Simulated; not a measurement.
## PrP: parallel and opposed starts

Wanted: the moments of PrP and the energy of each order that was tried.

Method: PBE with U = 6 eV on Pr f; plane-wave spin-polarised DFT, collinear, default PAW files, self-consistent single point.

In doubt: a part-filled 4f shell, where there is one, can sit in one of many states, so energies may not be the lowest and differences between runs may mislead.

### 1. Starting point

Symmetry: Fm-3m, No. 225, cubic system. The conventional cell has a = 5.880 Å, b = 5.880 Å, c = 5.880 Å, α = 90.00°, β = 90.00°, γ = 90.00°. Pr has 6 P at 2.94 Å nearest. Nearest to P lie 6 Pr at 2.94 Å. Farther neighbours are not listed.

Structure file:

```cif
data_structure
_symmetry_space_group_name_H-M 'P 1'
_symmetry_Int_Tables_number 1
_cell_length_a 4.1578
_cell_length_b 4.1578
_cell_length_c 4.1578
_cell_angle_alpha 60.000
_cell_angle_beta 60.000
_cell_angle_gamma 60.000
_cell_volume 50.82
loop_
_atom_site_label
_atom_site_type_symbol
_atom_site_fract_x
_atom_site_fract_y
_atom_site_fract_z
_atom_site_occupancy
Pr1 Pr 0.50000 0.50000 0.50000 1
P2 P 0.00000 0.00000 0.00000 1
```

### 2. Run 1 (ferro +)

The first start has every moment pointing the same way.

Contents of input.yaml:

```yaml
crystal:
  lattice:
    - [0.0, 2.94, 2.94]
    - [2.94, 0.0, 2.94]
    - [2.94, 2.94, 0.0]
  atoms:
    - { symbol: Pr, position: [0.5, 0.5, 0.5], spin: 2.0 }
    - { symbol: P, position: [0.0, 0.0, 0.0] }
magnetization:
  spin_polarized: true
kpoints:
  mp_grid: { grid: [14, 14, 14] }
hamiltonian:
  xc: pbe
  hubbard: { sites: [{ species: Pr, l: f, u_eff: 6.0 }] }
scf:
  occupations: { method: fermi_dirac, width: 0.05 }
  lower_state_search: "off"
checkpoint:
  write: ground.run
  compress: false
  write_wavefunctions: false
  write_every: 100000
```

Started as:

```sh
$ dft run input.yaml --threads 2 --pin off --max-ram 5120MiB --backend cpu --events-out ev --progress --plain --runs-dir out
```

Numbers of over 12 decimals in the logs are rounded to 6 here.

What it wrote:

```text
Pr: projections on atomic orbitals take those of the free atom [Kr 4d10] 4f3 5s2 5p6 5d0 6s2, of charge +0.00 (hamiltonian.pseudopotentials.projection_atoms); the dataset's partial waves leave at most 1.4e-3 of an orbital's norm unspanned inside its sphere
P: projections on atomic orbitals take those of the free atom [Ne] 3s2 3p3, of charge +0.00 (hamiltonian.pseudopotentials.projection_atoms); the dataset's partial waves leave at most 1.0e-7 of an orbital's norm unspanned inside its sphere
band count auto-derived: 18, from the close of a first SCF at 14 (N_el = 18.0; filled up to band 9; 14 by the electrons, moments and atoms)
Engine: dft, aarch64-unknown-linux-gnu
Pseudopotentials: kind: paw
Pseudopotential: Pr, paw, valence charge 13, recommended cutoff 420 eV (normal), Pr.paw
Pseudopotential: P, paw, valence charge 5, recommended cutoff 420 eV (normal), P.paw
Functional definition: PBE
  parameter kappa = 0.804
  parameter beta = 0.066725
  exchange = pbe_x(kappa = kappa, mu = beta*pi^2/3)
  correlation = pbe_c(beta = beta)
Crystal: 2 atoms, lattice volume = 50.824 Å³
Basis set: ecut = 420 eV, 965 PW (Γ)
Bands: 14, of which v1, the nominal top of the filled ones, is band 9 counted from 1 (8 counted from 0)
Symmetry: 48 space group operations
Space group: Fm-3m (ITA 225), of the structure as read, at distance tolerance 3.7e-5 Å
Magnetic group: BNS 225.116 (UNI 1618), of the structure as read, at distance tolerance 3.7e-5 Å
k-points: 104 of 2744
Non-local potential: Pr, projectors of the file, l = 0: 3, l = 1: 2, l = 2: 2, l = 3: 3
Non-local potential: P, projectors of the file, l = 0: 2, l = 1: 2, l = 2: 2
PAW form: soft (Blöchl's): semilocal exchange-correlation on the pseudo side does not see the compensation charge
PAW one-centre angular grid: Pr, 590 points (default); XC on 64 Gauss nodes
PAW one-centre angular grid: P, 110 points (default); XC on 64 Gauss nodes
Initial density: superposition of atomic densities (chi_scale 0.1, normalization cell, long waves kept (reshape's long-wave potential 0.00 eV rms))
Starting moments: Σ|m| = 2 μB on 1 of 2 sites
Initial wavefunctions: pseudopotential atomic-orbital guess
Functional: x = pbe(κ = 0.804, μ = 0.219515), c = pbe(β = 0.066725)
SCF iter   1: F=—  HF=-7688.238744 eV  |F-HF|=—  |Δ(HF+E_count)|=         —  Δρ=8.93e-2 (↑2.81e-2 ↓8.93e-2)  dr2=2.34e0  dr2_m=1.46e0  M=1.705 μB ∫|m|=1.824 μB  β_m=0.30  ethr=3.10e-3  ⟨swp⟩=5.9  Hψ=15053  notcnv=0
preconditioner: auto → Kerker (q_TF=auto, 2.295 Å⁻¹)  [metal: Δε(μ)=0.001 eV  Ē_g=11.081 eV  σ=0.050 eV  W_gap=0.00  n_scr=14 (ndim 8)  ℏωp=20.8 eV  f_vac=0.000  D(μ)=12.76/eV (n_scr^D=258)]
spin=Collinear: Kerker preconditioning applied to the charge; magnetization (m = ρ↑ − ρ↓) channel mixes plain (no charge-response kernel on spin).
SCF iter   2: F=—  HF=-7688.225193 eV  |F-HF|=—  |Δ(HF+E_count)|=   1.36e-2  Δρ=7.48e-2 (↑7.48e-2 ↓6.26e-2)  dr2=2.93e-1  dr2_m=2.15e0  M=2.000 μB ∫|m|=2.239 μB  β_m=1.00  ethr=3.10e-3  ⟨swp⟩=2.5  Hψ=7953  notcnv=0  defer=18
SCF iter   3: F=—  HF=-7688.021173 eV  |F-HF|=—  |Δ(HF+E_count)|=   2.04e-1  Δρ=1.60e-2 (↑1.60e-2 ↓7.38e-3)  dr2=1.43e-1  dr2_m=2.20e-2  M=1.952 μB ∫|m|=2.177 μB  β_m=1.00  ethr=1.63e-3  ⟨swp⟩=2.9  Hψ=7958  notcnv=0  defer=31
SCF iter   4: F=—  HF=-7688.888572 eV  |F-HF|=—  |Δ(HF+E_count)|=   8.67e-1  Δρ=9.52e-3 (↑9.52e-3 ↓3.26e-3)  dr2=3.83e-2  dr2_m=7.34e-3  M=1.946 μB ∫|m|=2.152 μB  β_m=1.00  ethr=7.93e-4  ⟨swp⟩=3.5  Hψ=8167  notcnv=0  defer=87
SCF iter   5: F=—  HF=-7689.715551 eV  |F-HF|=—  |Δ(HF+E_count)|=   8.27e-1  Δρ=9.41e-3 (↑9.41e-3 ↓2.49e-3)  dr2=3.86e-2  dr2_m=1.18e-2  M=1.998 μB ∫|m|=2.238 μB  β_m=1.00  ethr=2.13e-4  ⟨swp⟩=4.1  Hψ=8171  notcnv=0  defer=131
SCF iter   6: F=—  HF=-7690.229845 eV  |F-HF|=—  |Δ(HF+E_count)|=   5.14e-1  Δρ=2.18e-2 (↑2.18e-2 ↓1.65e-3)  dr2=2.81e-1  dr2_m=5.31e-2  M=2.084 μB ∫|m|=2.381 μB  β_m=1.00  ethr=2.13e-4  ⟨swp⟩=3.3  Hψ=6021  notcnv=0  defer=139
SCF iter   7: F=—  HF=-7690.530985 eV  |F-HF|=—  |Δ(HF+E_count)|=   3.01e-1  Δρ=1.78e-2 (↑1.78e-2 ↓2.76e-3)  dr2=2.19e-1  dr2_m=3.26e-2  M=2.106 μB ∫|m|=2.424 μB  β_m=1.00  ethr=2.13e-4  ⟨swp⟩=4.0  Hψ=7730  notcnv=0  defer=140
SCF iter   8: F=—  HF=-7690.734012 eV  |F-HF|=—  |Δ(HF+E_count)|=   2.03e-1  Δρ=2.86e-2 (↑2.86e-2 ↓3.96e-3)  dr2=5.54e-1  dr2_m=8.48e-2  M=2.219 μB ∫|m|=2.538 μB  β_m=1.00  ethr=2.13e-4  ⟨swp⟩=3.0  Hψ=5712  notcnv=0  defer=143
SCF iter   9: F=—  HF=-7691.408592 eV  |F-HF|=—  |Δ(HF+E_count)|=   6.75e-1  Δρ=8.62e-2 (↑8.62e-2 ↓1.29e-2)  dr2=5.09e0  dr2_m=7.66e-1  M=2.737 μB ∫|m|=2.947 μB  β_m=1.00  ethr=2.13e-4  ⟨swp⟩=4.3  Hψ=8725  notcnv=0  defer=131
SCF iter  10: F=—  HF=-7691.294472 eV  |F-HF|=—  |Δ(HF+E_count)|=   1.14e-1  Δρ=7.26e-2 (↑7.26e-2 ↓1.53e-2)  dr2=3.89e0  dr2_m=5.16e-1  M=2.744 μB ∫|m|=2.921 μB  β_m=1.00  ethr=2.13e-4  ⟨swp⟩=3.9  Hψ=8582  notcnv=0  defer=146
[...]
spin-set hold released at iteration 15 (site moments' squared step at or under half its running peak, from the soft ceiling on): the magnetisation degrees of freedom join the quasi-Newton model from the next iteration; the mixer history was flushed
[...]
SCF iter  17: F=—  HF=-7690.844688 eV  |F-HF|=—  |Δ(HF+E_count)|=   8.98e-2  Δρ=1.79e-2 (↑1.79e-2 ↓3.90e-3)  dr2=1.89e-1  dr2_m=4.13e-2  M=2.064 μB ∫|m|=2.411 μB  β_m=0.43  ethr=1.33e-4  ⟨swp⟩=2.4  Hψ=4643  notcnv=0  defer=171
SCF iter  18: F=—  HF=-7690.862472 eV  |F-HF|=—  |Δ(HF+E_count)|=   1.78e-2  Δρ=3.61e-3 (↑3.61e-3 ↓1.07e-3)  dr2=1.25e-2  dr2_m=1.06e-3  M=2.095 μB ∫|m|=2.453 μB  β_m=0.67  ethr=1.33e-4  ⟨swp⟩=4.8  Hψ=7883  notcnv=0  defer=183
SCF iter  19: F=—  HF=-7690.860485 eV  |F-HF|=—  |Δ(HF+E_count)|=   1.99e-3  Δρ=5.20e-4 (↑5.20e-4 ↓2.85e-4)  dr2=1.39e-4  dr2_m=4.28e-5  M=2.111 μB ∫|m|=2.473 μB  β_m=0.83  ethr=6.94e-5  ⟨swp⟩=3.4  Hψ=6145  notcnv=0  defer=175
SCF iter  20: F=—  HF=-7690.860548 eV  |F-HF|=—  |Δ(HF+E_count)|=   6.25e-5  Δρ=8.07e-4 (↑8.07e-4 ↓1.39e-4)  dr2=3.16e-4  dr2_m=7.95e-5  M=2.115 μB ∫|m|=2.478 μB  β_m=0.83  ethr=7.74e-7  ⟨swp⟩=2.4  Hψ=4766  notcnv=0  defer=168
SCF iter  21: F=—  HF=-7690.860534 eV  |F-HF|=—  |Δ(HF+E_count)|=   1.32e-5  Δρ=1.10e-4 (↑1.10e-4 ↓2.29e-5)  dr2=7.78e-6  dr2_m=1.50e-6  M=2.111 μB ∫|m|=2.475 μB  β_m=0.92  ethr=7.74e-7  ⟨swp⟩=2.1  Hψ=5242  notcnv=0  defer=169
SCF iter  22: F=—  HF=-7690.860535 eV  |F-HF|=—  |Δ(HF+E_count)|=   3.75e-7  Δρ=3.60e-5 (↑3.60e-5 ↓7.81e-6)  dr2=8.81e-7  dr2_m=1.58e-7  M=2.111 μB ∫|m|=2.476 μB  β_m=0.96  ethr=4.32e-8  ⟨swp⟩=1.3  Hψ=2959  notcnv=0  defer=168
SCF iter  23: F=-7690.860535 eV  HF=-7690.860535 eV  |F-HF|=2.49e-9  |Δ(HF+E_count)|=   1.39e-8  Δρ=1.57e-6 (↑1.57e-6 ↓1.48e-6)  dr2=5.17e-9  dr2_m=8.53e-11  M=2.111 μB ∫|m|=2.476 μB  ethr=5.56e-10  ⟨swp⟩=6.3  Hψ=15834  notcnv=0
SCF 1, on 14 bands, converged in 23 iterations: F = -7690.860535 eV; the run's SCF on all bands comes behind
  greatest PAW one-centre occupation: 0.992 electrons in one spin orbital (limit 2), on the Pr atom at site 0 (counted from 0), in its partial waves of l = 0
The result of the SCF on 14 bands, without forces or a stress, told ahead of the SCF on all bands, whose result is the run's:
SCF converged after 23 iterations
Magnetization: 2.1114 μB (10.0557 up, 7.9443 down)
Absolute magnetization: 2.4750 μB (∫|ρ↑−ρ↓|, with the PAW one-centre terms)
Spin contamination: 0.2250 ħ² per cell (⟨S²⟩ above its minimum at these occupations)
Per-site moments (μB) at R_I (Å): [(2.213709, 1.21275), (-0.158514, 1.21275)]
Free energy (F): -7690.860535 eV
Harris-Foulkes:  -7690.860535 eV  (|F-HF|=2.49e-9)
Internal energy: -7690.828486 eV  (E = F + TS)
E sigma→0 (E₀):  -7690.844510 eV
Entropy (-TS):   -0.032049 eV (-16.024 meV/atom)
Fermi energy:    9.850272 eV
--- Per-component energies (eV) ---
  E_band       = -15.184749
  E_kinetic    = 411.497549
  E_local      = -679.213761  (includes V_loc(G=0)·N_el)
  E_nonlocal   = 102.464385
  E_hartree    = 235.293629
  E_xc         = -284.224865
  E_vxc        = -304.999734  (∫ρ·V_xc dr)
  E_hubbard    = 1.675323  (on-site DFT+U / exact-exchange correction)
  E_vhub       = -3.874010  (the Hubbard potential's part of the band-sum identity)
  E_paw        = -6215.745487  (= ΣΔE_a)
  E_vpaw       = -11.647286  (= ΣTr[D̂ρ^β])
  E_aug_tail   = 0.000003  (compensation charges beyond the density's cutoff)
  E_ewald      = -1262.575263
  E_smearing   = -0.032049  (= −TS)
  E_closure    = 0.000000  (closes the sum)
  Σ components = -7690.860535   (vs F -7690.860535, Δ=0.00e0)
--- Band table (eV; the first three rows and the last of 208) ---
  k-point 0 ↑: bands = [... 5 lower, 8.7510, 8.7510, 8.7510, 11.7822, 11.7822, 11.7822, 11.7987, 11.7987, ... 1 higher]
  k-point 1 ↑: bands = [... 5 lower, 8.6754, 8.7329, 8.7329, 11.1668, 11.2919, 11.2919, 11.9673, 11.9673, ... 1 higher]
  k-point 2 ↑: bands = [... 5 lower, 8.4365, 8.6772, 8.6772, 10.5542, 10.7291, 10.7291, 12.2249, 12.2249, ... 1 higher]
  k-point 103 ↓: bands = [... 5 lower, 8.2936, 8.7571, 8.8378, 12.6168, 13.7505, 15.3608, 15.6729, 15.7286, ... 1 higher]
Bands: 18, of which v1, the nominal top of the filled ones, is band 9 counted from 1 (8 counted from 0)
Initial density: handed on by an earlier stage of this run
Starting moments: Σ|m| = 2 μB on 1 of 2 sites; this step starts from the density that it was given
iter 1 solved again at ethr=5.93e-9 eV; its pass at ethr=3.10e-3 eV (dr2=1.07e-6 eV) is discarded
SCF iter   1: F=—  HF=-7690.860534 eV  |F-HF|=—  |Δ(HF+E_count)|=         —  Δρ=1.54e-6 (↑1.54e-6 ↓1.48e-6)  dr2=5.13e-9  dr2_m=7.97e-11  M=2.111 μB ∫|m|=2.476 μB  β_m=0.30  ethr=5.93e-9  ⟨swp⟩=5.0  Hψ=33502  notcnv=0
preconditioner: auto → Kerker (q_TF=auto, 2.295 Å⁻¹)  [metal: Δε(μ)=0.006 eV  Ē_g=12.453 eV  σ=0.050 eV  W_gap=0.03  n_scr=14 (ndim 8)  ℏωp=20.8 eV  f_vac=0.000  D(μ)=3.73/eV (n_scr^D=50)]
spin=Collinear: Kerker preconditioning applied to the charge; magnetization (m = ρ↑ − ρ↓) channel mixes plain (no charge-response kernel on spin).
SCF iter   2: F=-7690.860535 eV  HF=-7690.860535 eV  |F-HF|=1.85e-9  |Δ(HF+E_count)|=   4.55e-7  Δρ=1.30e-6 (↑1.30e-6 ↓1.26e-6)  dr2=3.84e-9  dr2_m=8.42e-11  M=2.111 μB ∫|m|=2.476 μB  ethr=2.85e-11  ⟨swp⟩=5.6  Hψ=12624  notcnv=0
SCF 2 converged in 2 iterations: F = -7690.860535 eV  dr2 = 3.84e-9
SCF converged after 25 iterations (23 of them on 14 bands)
Magnetization: 2.1114 μB (10.0557 up, 7.9443 down)
Absolute magnetization: 2.4750 μB (∫|ρ↑−ρ↓|, with the PAW one-centre terms)
Spin contamination: 0.2250 ħ² per cell (⟨S²⟩ above its minimum at these occupations)
Per-site moments (μB) at R_I (Å): [(2.213720, 1.21275), (-0.158514, 1.21275)]
Free energy (F): -7690.860535 eV
Harris-Foulkes:  -7690.860535 eV  (|F-HF|=1.85e-9)
Internal energy: -7690.828486 eV  (E = F + TS)
E sigma→0 (E₀):  -7690.844511 eV
Entropy (-TS):   -0.032048 eV (-16.024 meV/atom)
Fermi energy:    9.850252 eV
--- Per-component energies (eV) ---
  E_band       = -15.184918
  E_kinetic    = 411.497577
  E_local      = -679.214962  (includes V_loc(G=0)·N_el)
  E_nonlocal   = 102.465018
  E_hartree    = 235.294438
  E_xc         = -284.224798
  E_vxc        = -304.999643  (∫ρ·V_xc dr)
  E_hubbard    = 1.675304  (on-site DFT+U / exact-exchange correction)
  E_vhub       = -3.874032  (the Hubbard potential's part of the band-sum identity)
  E_paw        = -6215.745803  (= ΣΔE_a)
  E_vpaw       = -11.647656  (= ΣTr[D̂ρ^β])
  E_aug_tail   = 0.000003  (compensation charges beyond the density's cutoff)
  E_ewald      = -1262.575263
  E_smearing   = -0.032048  (= −TS)
  E_closure    = -0.000000  (closes the sum)
  Σ components = -7690.860535   (vs F -7690.860535, Δ=0.00e0)
--- Band table (eV; the first three rows and the last of 208) ---
  k-point 0 ↑: bands = [... 5 lower, 8.7510, 8.7510, 8.7510, 11.7822, 11.7822, 11.7822, 11.7987, 11.7987, ... 5 higher]
  k-point 1 ↑: bands = [... 5 lower, 8.6753, 8.7329, 8.7329, 11.1668, 11.2919, 11.2919, 11.9673, 11.9673, ... 5 higher]
  k-point 2 ↑: bands = [... 5 lower, 8.4365, 8.6772, 8.6772, 10.5542, 10.7291, 10.7291, 12.2249, 12.2249, ... 5 higher]
  k-point 103 ↓: bands = [... 5 lower, 8.2936, 8.7571, 8.8378, 12.6168, 13.7505, 15.3608, 15.6728, 15.7285, ... 5 higher]
Occupation matrices written to <dir>
```

The job ended after 16 s (2 threads of Arm Neoverse V2, shared host; peak memory 0.47 GiB; 31 s of CPU time).

In the SCF lines HF is the Harris–Foulkes energy and dr2 the Hartree energy of the density residual, in eV; the loop may stop once dr2 is under the threshold and the program's other checks hold. Hψ counts applications of the Hamiltonian.

Site moment by atom:

| atom | site moment (μB) |
| --- | --- |
| Pr1 | 2.21 |
| P2 | -0.16 |

The run ends ferromagnetic, with moments up to 2.21 μB.

[end of part 1 of 2]

[Logs and program files are shortened in this print: banners, set-up blocks, solver, clock and traceback lines can be left out without a mark of their own.]

[Logs are printed without paths, hosts, clocks, repeated set-up lines and the standing remarks that a program may print on its own settings, such as how far it seeks lower states.]

[Hosts, paths, dates, database ids (printed as entryN), source tags and the programs' standing remarks are cut or masked in the printed files.]

[Where a cell is said to come from a database of computed structures, the database is the Materials Project.]
